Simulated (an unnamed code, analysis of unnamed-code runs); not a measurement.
# A hop of Zn in Al2ZnS4 (Fd-3m), charge 0, part 4 of 5

How high is the barrier when Zn changes place in Al2ZnS4 (Fd-3m)? The case: V_Zn hop (4.3 Å), charge 0, in a cell of 56 host atoms with 1 Zn taken out.

unnamed code; plane-wave PAW DFT, PBEsol; nudged elastic band between two relaxed defect structures.

So far, barrier forward (eV): step 5 (nudged elastic band, charge 0) 0.682.

## (6) Single point at the start point, PBEsol, denser k-mesh

Three single points on a mesh of more k-points (start, top, end) test the sampling. The start is shown; top and end are run alike.

This step: plane-wave PAW DFT, PBEsol; single point of a defect supercell on a structure of the PBEsol path.

q0.start.mesh/input.yaml

```yaml
crystal:
  lattice:
    - [9.9740448, 0.0, 0.0]
    - [0.0, 9.9740448, 0.0]
    - [0.0, 0.0, 9.9740448]
  atoms:
    - { symbol: Al, position: [0.37537853, 0.37581398, 0.62558931] }
    - { symbol: Al, position: [0.37748134, 0.87502929, 0.12545888] }
[... 1 atom line left out ...]
    - { symbol: Al, position: [0.87513755, 0.87541961, 0.61602975] }
[... 1 atom line left out ...]
    - { symbol: Al, position: [0.37734387, 0.62515245, 0.37489422] }
    - { symbol: Al, position: [0.87506526, 0.11577698, 0.37549829] }
[... 3 atom lines left out ...]
    - { symbol: Al, position: [0.62585232, 0.12413693, 0.12626246] }
[... 10 atom lines left out ...]
    - { symbol: Zn, position: [0.50009732, -0.00283867, 0.49728463] }
[... 6 atom lines left out ...]
    - { symbol: S, position: [0.36269358, 0.86632487, 0.36644501] }
[... 5 atom lines left out ...]
    - { symbol: S, position: [0.87947772, 0.87975741, 0.37991955] }
[... 7 atom lines left out ...]
    - { symbol: S, position: [0.63349254, 0.86680697, 0.63591279] }
[... 2 atom lines left out ...]
    - { symbol: S, position: [0.63349151, 0.13585272, 0.36701808] }
[... 4 atom lines left out ...]
    - { symbol: S, position: [0.61462133, 0.88662967, 0.11502436] }
[... 3 atom lines left out ...]
    - { symbol: S, position: [0.61463864, 0.61499943, 0.38665159] }
basis:
  ecutwfc: 420
  xc_grid: 2
hamiltonian:
  xc: pbesol
kpoints:
  mp_grid: { grid: [2, 2, 2], shift: [0.5, 0.5, 0.5] }
scf:
  occupations: { method: fermi_dirac, width: 0.01 }
  max_iter: 120
output:
  forces: true
  eigenvalues: true
checkpoint:
  write: "../q0.start.mesh.run"
  compress: false
  write_wavefunctions: false
  write_every: 100000
```

The run is started by

```
> dft run input.yaml --threads 4 --pin off --max-ram 7536MiB --backend cpu --events-out ev --progress --plain --runs-dir out
```

Numbers of over 12 decimals in the logs are rounded to 6 here.

Log:

```text
[...]
Crystal: 55 atoms, lattice volume = 992.234 Å³
Basis set: ecut = 420 eV, 19381 PW (Γ), exchange–correlation on 144×144×144 points (8 copies of the dense FFT grid, shifted against one another)
Bands: 217, of which v1, the nominal top of the filled ones, is band 162 counted from 1 (161 counted from 0)
Symmetry: 1 space group operations
[...]
k-points: 4 of 8 (time reversal used)
[...]
SCF iter   1: F=—  HF=-59731.961245 eV  |F-HF|=—  |Δ(HF+E_count)|=         —  Δρ=8.31e-3  dr2=1.72e0  ethr=1.77e-3  ⟨swp⟩=7.2  Hψ=4106  notcnv=0  defer=122
[...]
SCF iter  11: F=-59731.605148 eV  HF=-59731.605148 eV  |F-HF|=9.42e-9  |Δ(HF+E_count)|=   1.05e-7  Δρ=2.58e-6  dr2=6.99e-8  ethr=3.09e-11  ⟨swp⟩=15.8  Hψ=5647  notcnv=0
SCF 1 converged in 11 iterations: F = -59731.605148 eV  dr2 = 6.99e-8
[...]
SCF converged after 11 iterations
Free energy (F): -59731.605148 eV
[...]
Internal energy: -59731.583187 eV  (E = F + TS)
E sigma→0 (E₀):  -59731.594167 eV
Entropy (-TS):   -0.021961 eV (-0.399 meV/atom)
Fermi energy:    5.983435 eV
[...]
--- Forces (eV/Å), atoms counted from 1 ---
  atom   1  Al     0.00251427    -0.00613542    -0.02660921
  atom   2  Al     0.03312069     0.02257791     0.02838964
  [... 1 atom left out ...]
  atom   4  Al    -0.04944523    -0.05271095     0.16778780
  [... 2 atoms left out ...]
  atom   7  Al    -0.04715202     0.17501758    -0.05071205
  [... 14 atoms left out ...]
  atom  22  Zn     0.03064793     0.02564286     0.02643554
  [... 6 atoms left out ...]
  atom  29  S     -0.04918980    -0.00013855    -0.00110675
  [... 5 atoms left out ...]
  atom  35  S      0.03588045     0.03520125     0.03685480
  [... 7 atoms left out ...]
  atom  43  S     -0.00515525     0.01082735    -0.04603275
  [... 2 atoms left out ...]
  atom  46  S     -0.00503844    -0.04452854     0.00881281
  [... 4 atoms left out ...]
  atom  51  S     -0.01274444    -0.03201932    -0.01399243
  [... 3 atoms left out ...]
  atom  55  S     -0.01507517    -0.01552676    -0.03551310
  max |Σ_I F_I| component: 3.38e-5 eV/Å
--- Band table (eV) ---
[...]
[... further k-points left out ...]
```

Wall time 44 s (4 threads of Arm Neoverse V1, shared host); peak memory 3.8 GiB; 2.9 min of CPU time.

This step gave:

```
free energy      : -59731.6051 eV
smearing term TS : 0.02196 eV
```

## (7) Barrier from single points, PBEsol, denser k-mesh

Analysis of the runs above: barrier from PBEsol single points on the PBEsol path.

It gives:

```
barrier forward  : 0.7554 eV
barrier backward : 0.7551 eV
end less start   : 2.83e-4 eV
```

This gives 0.755 eV against the band's 0.682 eV (backward 0.755 against 0.682 eV). This mesh holds only the band's own point and its sign variants, so it tests the average over those and no finer sampling.

## (8) Single point at the start point, LDA

Three single points with LDA show how much the barrier depends on that choice; lattice and path are kept. The start is shown; top and end are run alike.

This step: plane-wave PAW DFT, LDA; single point of a defect supercell on a structure of the PBEsol path.

q0.start.lda/input.yaml, as its differences from q0.start.mesh/input.yaml of step 6:

```diff
@@ -33,5 +33,5 @@
 hamiltonian:
-  xc: pbesol
+  xc: lda
 kpoints:
-  mp_grid: { grid: [2, 2, 2], shift: [0.5, 0.5, 0.5] }
+  mp_grid: { grid: [1, 1, 1], shift: [0.25, 0.25, 0.25] }
 scf:
@@ -43,3 +43,3 @@
 checkpoint:
-  write: "../q0.start.mesh.run"
+  write: "../q0.start.lda.run"
   compress: false
```

Log:

```text
[...]
Crystal: 55 atoms, lattice volume = 992.234 Å³
Basis set: ecut = 420 eV, 19381 PW (Γ), exchange–correlation on 144×144×144 points (8 copies of the dense FFT grid, shifted against one another)
Bands: 217, of which v1, the nominal top of the filled ones, is band 162 counted from 1 (161 counted from 0)
Symmetry: 1 space group operations
[...]
k-points: 1
[...]
SCF iter   1: F=—  HF=-58812.234249 eV  |F-HF|=—  |Δ(HF+E_count)|=         —  Δρ=9.18e-3  dr2=1.89e0  ethr=1.77e-3  ⟨swp⟩=8.0  Hψ=1028  notcnv=0  defer=31
[...]
SCF iter  14: F=-58811.821306 eV  HF=-58811.821306 eV  |F-HF|=8.47e-9  |Δ(HF+E_count)|=   4.03e-8  Δρ=6.38e-7  dr2=1.26e-8  ethr=3.09e-11  ⟨swp⟩=2.0  Hψ=602  notcnv=0
SCF 1 converged in 14 iterations: F = -58811.821306 eV  dr2 = 1.26e-8
[...]
SCF converged after 14 iterations
Free energy (F): -58811.821306 eV
[...]
Internal energy: -58811.793585 eV  (E = F + TS)
E sigma→0 (E₀):  -58811.807446 eV
Entropy (-TS):   -0.027721 eV (-0.504 meV/atom)
Fermi energy:    5.828168 eV
[...]
--- Forces (eV/Å), atoms counted from 1 ---
  atom   1  Al     0.00218199    -0.00515307     0.00141059
  atom   2  Al     0.00357919    -0.00108964    -0.00540547
  [... 1 atom left out ...]
  atom   4  Al     0.00263003    -0.00101107    -0.01595756
  [... 2 atoms left out ...]
  atom   7  Al     0.00427637    -0.00921882     0.00087076
  [... 14 atoms left out ...]
  atom  22  Zn    -0.00027528    -0.00106858    -0.00085710
  [... 6 atoms left out ...]
  atom  29  S      0.02253980    -0.00185394    -0.00311259
  [... 5 atoms left out ...]
  atom  35  S      0.08249936     0.08148207     0.08304442
  [... 7 atoms left out ...]
  atom  43  S     -0.00417142     0.00040669    -0.00942453
  [... 2 atoms left out ...]
  atom  46  S     -0.00392800    -0.00882287    -0.00136034
  [... 4 atoms left out ...]
  atom  51  S     -0.08005222     0.08084450    -0.07995956
  [... 3 atoms left out ...]
  atom  55  S     -0.08090176    -0.08124452     0.07756824
  max |Σ_I F_I| component: 8.28e-6 eV/Å
--- Band table (eV) ---
[...]
```

The job ended after 16 s (4 threads; peak memory 1.4 GiB; 62 s of CPU time).

This step gave:

- free energy: -58811.8213 eV
- smearing term TS: 0.02772 eV

## (9) Barrier from single points, LDA

Analysis of the runs above: barrier from LDA single points on the PBEsol path.

It gives:

* barrier forward: 0.7330 eV
* barrier backward: 0.7324 eV
* end less start: 6.07e-4 eV

This gives 0.733 eV against the band's 0.682 eV.

## (10) Single point at the top of the path, PBEsol

A single point at the top of the band gives the levels near the gap and the populations there.

This step: plane-wave PAW DFT, PBEsol; single point of a defect supercell on a structure of the PBEsol path.

q0.top.probe/input.yaml

```yaml
crystal:
  lattice:
    - [9.9740448, 0.0, 0.0]
    - [0.0, 9.9740448, 0.0]
    - [0.0, 0.0, 9.9740448]
  atoms:
    - { symbol: Al, position: [0.374995, 0.37416186, 0.62662458] }
    - { symbol: Al, position: [0.37728308, 0.87369683, 0.12669687] }
[... 1 atom line left out ...]
    - { symbol: Al, position: [0.8742954, 0.87573978, 0.62105838] }
[... 1 atom line left out ...]
    - { symbol: Al, position: [0.37727243, 0.62671947, 0.3737044] }
    - { symbol: Al, position: [0.87429321, 0.12108134, 0.3757584] }
[... 4 atom lines left out ...]
    - { symbol: Al, position: [0.62598316, 0.6245878, 0.6239935] }
[... 9 atom lines left out ...]
    - { symbol: Zn, position: [0.59730573, -0.09459308, 0.40511474] }
[... 6 atom lines left out ...]
    - { symbol: S, position: [0.36960265, 0.86569918, 0.3657145] }
[... 5 atom lines left out ...]
    - { symbol: S, position: [0.87261578, 0.88282554, 0.38284956] }
[... 7 atom lines left out ...]
    - { symbol: S, position: [0.63412859, 0.86423838, 0.63364625] }
[... 2 atom lines left out ...]
    - { symbol: S, position: [0.63411334, 0.13381611, 0.36424982] }
[... 4 atom lines left out ...]
    - { symbol: S, position: [0.61762775, 0.8855553, 0.12235781] }
[... 3 atom lines left out ...]
    - { symbol: S, position: [0.6175928, 0.62238601, 0.38559736] }
basis:
  ecutwfc: 420
  xc_grid: 2
hamiltonian:
  xc: pbesol
kpoints:
  mp_grid: { grid: [1, 1, 1], shift: [0.25, 0.25, 0.25] }
scf:
  occupations: { method: fermi_dirac, width: 0.01 }
  max_iter: 120
output:
  forces: true
  eigenvalues: true
  eigenstates: { localisation: true }
  populations: true
  write_density: true
  write_potential: true
  volumetric_format: npy
  elf: true
checkpoint:
  write: "../q0.top.probe.run"
  compress: false
  write_wavefunctions: false
  write_every: 100000
```

Log:

```text
[...]
Crystal: 55 atoms, lattice volume = 992.234 Å³
Basis set: ecut = 420 eV, 19381 PW (Γ), exchange–correlation on 144×144×144 points (8 copies of the dense FFT grid, shifted against one another)
Bands: 217, of which v1, the nominal top of the filled ones, is band 162 counted from 1 (161 counted from 0)
Symmetry: 1 space group operations
[...]
k-points: 1
[...]
SCF iter   1: F=—  HF=-59731.359333 eV  |F-HF|=—  |Δ(HF+E_count)|=         —  Δρ=8.83e-3  dr2=1.85e0  ethr=1.77e-3  ⟨swp⟩=7.0  Hψ=1026  notcnv=0  defer=31
[...]
SCF iter  10: F=-59730.942711 eV  HF=-59730.942711 eV  |F-HF|=4.63e-9  |Δ(HF+E_count)|=   6.75e-8  Δρ=8.94e-7  dr2=1.17e-8  ethr=3.09e-11  ⟨swp⟩=19.0  Hψ=1913  notcnv=0
SCF 1 converged in 10 iterations: F = -59730.942711 eV  dr2 = 1.17e-8
[...]
SCF converged after 10 iterations
Free energy (F): -59730.942711 eV
[...]
[... 5 atoms left out ...]
  atom  35  S      0.00848493    -0.00104464    -0.00397163
  [... 7 atoms left out ...]
  atom  43  S      0.00144162    -0.00319583     0.01141548
  [... 2 atoms left out ...]
  atom  46  S      0.00208808     0.00402214    -0.00290570
  [... 4 atoms left out ...]
  atom  51  S     -0.00407313    -0.00234746    -0.00369936
  [... 3 atoms left out ...]
  atom  55  S     -0.00204744    -0.01021284    -0.00474650
  max |Σ_I F_I| component: 4.58e-6 eV/Å
--- Band table (eV) ---
[...]
--- Löwdin populations: 55 sites ---
  site symbol       q [e]
     0     Al      2.5159
     1     Al      2.5256
  [... 1 atom left out ...]
     3     Al      2.5253
  [... 1 atom left out ...]
     5     Al      2.5256
     6     Al      2.5253
  [... 14 atoms left out ...]
    21     Zn     10.6955
  [... 6 atoms left out ...]
    28      S      6.4438
  [... 5 atoms left out ...]
    34      S      6.3974
  [... 7 atoms left out ...]
    42      S      6.4336
  [... 2 atoms left out ...]
    45      S      6.4338
  [... 4 atoms left out ...]
    50      S      6.3607
  [... 3 atoms left out ...]
    54      S      6.3602
  spilling = 0.010176 (of n_electrons = 324.000000)
[key lines of the parts left out:]
Fermi energy:    5.988750 eV
```

Run time: 19 s. Hardware: 4 threads; peak memory 1.5 GiB.

Numbers from this step:

* free energy: -59730.9427 eV
* smearing term TS: 0.003398 eV

From eigenstates.tsv, first k-point; energies on the run's zero. The participation number counts the atoms that a state is spread over, of 55; bands count from 0.

```csv
spin,band,energy (eV),occupation,participation,largest share on,share
both,156,5.538,2.00,34.2,S35,0.06
both,157,5.634,2.00,24.4,S35,0.09
both,158,5.730,2.00,36.1,S31,0.04
both,159,5.755,2.00,33.1,S26,0.06
both,160,5.798,2.00,29.6,S46,0.06
both,161,5.948,1.97,24.0,S51,0.11
both,162,6.029,0.03,20.6,S27,0.13
both,163,8.404,0.00,19.1,Zn22,0.17
both,164,8.902,0.00,42.5,Al10,0.05
both,165,9.079,0.00,40.7,Al1,0.04
both,166,9.352,0.00,29.7,Zn22,0.11
```

Under PBEsol at one point at (¼, ¼, ¼), the highest filled state is spread over 24 of 55 atoms, and the lowest empty one, 0.08 eV above it, is spread over 21 of 55 atoms.

Valence electrons by atom (Löwdin), nearest atoms first, with the excess over far atoms of the same element, which can also hold differences between inequivalent host sites (the log counts sites from 0):

```csv
atom,distance from the centre (Å),electrons,excess
Zn22,0.51,10.695,-0.010
S35,2.47,6.397,-0.041
S55,2.52,6.360,-0.079
S51,2.52,6.361,-0.078
S29,2.55,6.444,0.005
S43,2.58,6.434,-0.005
S46,2.59,6.434,-0.005
Al4,3.49,2.525,0.008
```

Valence density in the ac plane at fractional y = 0.875, through the centre, with atoms of Al and Zn and S within 0.45 Å of it. It is the smooth field of the valence electrons, not physical close to the nuclei.

Values in units of 1e0 e/Å³, 13 rows by 16 columns, each cell a mean:
```
0.1 0.1 0.0 0.1 0.2 0.8 1.0 0.6 0.2 0.2 0.2 0.2 0.3 0.6 0.7 0.3
0.1 0.0 0.0 0.1 0.4 0.9 0.7 0.9 0.3 0.1 0.1 0.2 0.7 0.9 0.9 0.6
0.1 0.0 0.1 0.1 0.2 0.6 0.6 0.4 0.2 0.2 0.2 0.2 0.4 0.9 0.9 0.3
0.2 0.4 0.4 0.3 0.1 0.1 0.1 0.1 0.2 0.6 0.7 0.4 0.2 0.3 0.3 0.2
0.7 0.9 0.9 0.6 0.1 0.0 0.0 0.0 0.3 1.0 0.7 0.9 0.3 0.1 0.1 0.2
0.5 1.0 0.9 0.4 0.1 0.0 0.0 0.0 0.2 0.8 0.9 0.6 0.2 0.2 0.2 0.2
0.2 0.4 0.4 0.2 0.1 0.2 0.2 0.1 0.2 0.7 0.5 0.2 0.2 0.5 0.6 0.3
0.3 0.1 0.1 0.2 0.5 0.9 0.9 0.6 0.8 8.4 3.0 0.2 0.5 0.9 0.9 0.7
0.2 0.1 0.1 0.2 0.5 0.9 0.9 0.6 0.4 1.4 0.7 0.1 0.4 0.9 0.9 0.6
0.1 0.4 0.4 0.2 0.2 0.5 0.6 0.2 0.1 0.2 0.2 0.1 0.1 0.2 0.2 0.1
0.3 0.9 0.9 0.7 0.3 0.2 0.2 0.2 0.4 0.9 0.9 0.4 0.1 0.0 0.0 0.0
0.3 0.9 0.8 0.9 0.3 0.1 0.1 0.2 0.7 0.9 0.9 0.6 0.1 0.0 0.0 0.1
0.2 0.4 0.4 0.2 0.1 0.3 0.3 0.2 0.3 0.6 0.7 0.3 0.1 0.1 0.1 0.1
```
Columns run along a (10.0 Å), rows up along c (10.0 Å). Atoms in or near the plane, at fractional coordinates: Al at (0.38, 0.13), Al at (0.87, 0.62), Al at (0.12, 0.38), Al at (0.62, 0.88), Zn at (0.60, 0.41), S at (0.37, 0.37), S at (0.87, 0.87), S at (0.38, 0.88), S at (0.87, 0.38), S at (0.13, 0.14), S at (0.63, 0.63), S at (0.12, 0.62), S at (0.62, 0.12).

Electrostatic potential energy in the ac plane at fractional y = 0.875, through the centre, with atoms of Al and Zn and S within 0.45 Å of it. With pseudopotentials it is smooth inside the atoms' cores, unlike the true potential.

Values in eV, 13 rows by 16 columns, each cell a mean:
```
  8  10  11  11   8  -9 -17  -1   4  -6  -7   1   6  -5  -6   6
 10  11  11  10   4 -25 -27 -13  -1  -7  -4  -5  -4 -27 -28  -3
 11  11  10   9   7  -1  -7   5   6  -3  -5   3   4 -13 -14   5
  9   3   2   7   8   9  10  11   9  -1  -8   4   7   0  -2   6
 -2 -26 -26  -1   9  11  11  11   6 -24 -27 -13   0  -7  -5  -5
  1 -21 -21   2  11  12  12  11   8  -9 -17  -1   3  -7  -7  -1
  7   1   1   8  10   8   8  10   5  -6  -2   8   8   2   0   7
 -1  -8  -8  -1   2 -20 -23  -1 -10 -31 -22   4   2 -24 -27  -5
 -1  -7  -8  -1   0 -25 -26  -3   1 -13  -6   8   5 -19 -23  -1
  8   2   0   6   8   1  -1   7   9   7   8  11  11   9   8  10
  7 -16 -24  -6   3  -7  -7  -1   4 -16 -17   4  11  12  12  11
  5 -22 -27 -10   0  -7  -4  -5  -2 -27 -27  -3  11  12  11  10
  7   5   2   8   8   0  -2   5   7  -2  -3   7  11  11  10   8
```
Columns run along a (10.0 Å; values clipped at the 3rd and 97th percentile), rows up along c (10.0 Å). Atoms in or near the plane, at fractional coordinates: Al at (0.38, 0.13), Al at (0.87, 0.62), Al at (0.12, 0.38), Al at (0.62, 0.88), Zn at (0.60, 0.41), S at (0.37, 0.37), S at (0.87, 0.87), S at (0.38, 0.88), S at (0.87, 0.38), S at (0.13, 0.14), S at (0.63, 0.63), S at (0.12, 0.62), S at (0.62, 0.12).

ELF in the ac plane at fractional y = 0.875, through the centre, with atoms of Al and Zn and S within 0.45 Å of it. It is the smooth field of the valence electrons, not physical close to the nuclei.

Ten even steps from '0' (0.01) to '9' (0.90), each cell a mean:
```
1112100279998533576423678863
3100001588668874100268988996
4100002687117996000289951588
3000002589658985100279952587
1000111368988743344336889996
0134321135665213788522589973
3678863111210027999853358742
8987996310000169976887411125
9951598410000279721799600028
9952587400000169965898500027
6888996200000037898864334433
2689973013542112345421489862
2368742368987311111113799985
6311124799899621001125886788
8400027996259721000127960289
8300026896248721111127985699
4335433589898621111115899987
1489962258997312344211478752
2799985336874236899841012210
5886588741112589879984000001
6871189960002899515995100002
5896599850002799636985000002
3689887433443368899962000111
1356642137986225899731134321
```
Columns run along a (10.0 Å), rows up along c (10.0 Å). Atoms in or near the plane, at fractional coordinates: Al at (0.38, 0.13), Al at (0.87, 0.62), Al at (0.12, 0.38), Al at (0.62, 0.88), Zn at (0.60, 0.41), S at (0.37, 0.37), S at (0.87, 0.87), S at (0.38, 0.88), S at (0.87, 0.38), S at (0.13, 0.14), S at (0.63, 0.63), S at (0.12, 0.62), S at (0.62, 0.12).

The distance between the highest filled and the lowest empty level goes from 0.00 eV at the start to 0.08 eV at the top.

(Part 4 of 5 ends here.)

[Logs are printed without paths, hosts, clocks, repeated set-up lines and the standing remarks that a program may print on its own settings, such as how far it seeks lower states.]

[Hosts, paths, dates, database ids (printed as entryN), source tags and the programs' standing remarks are cut or masked in the printed files.]
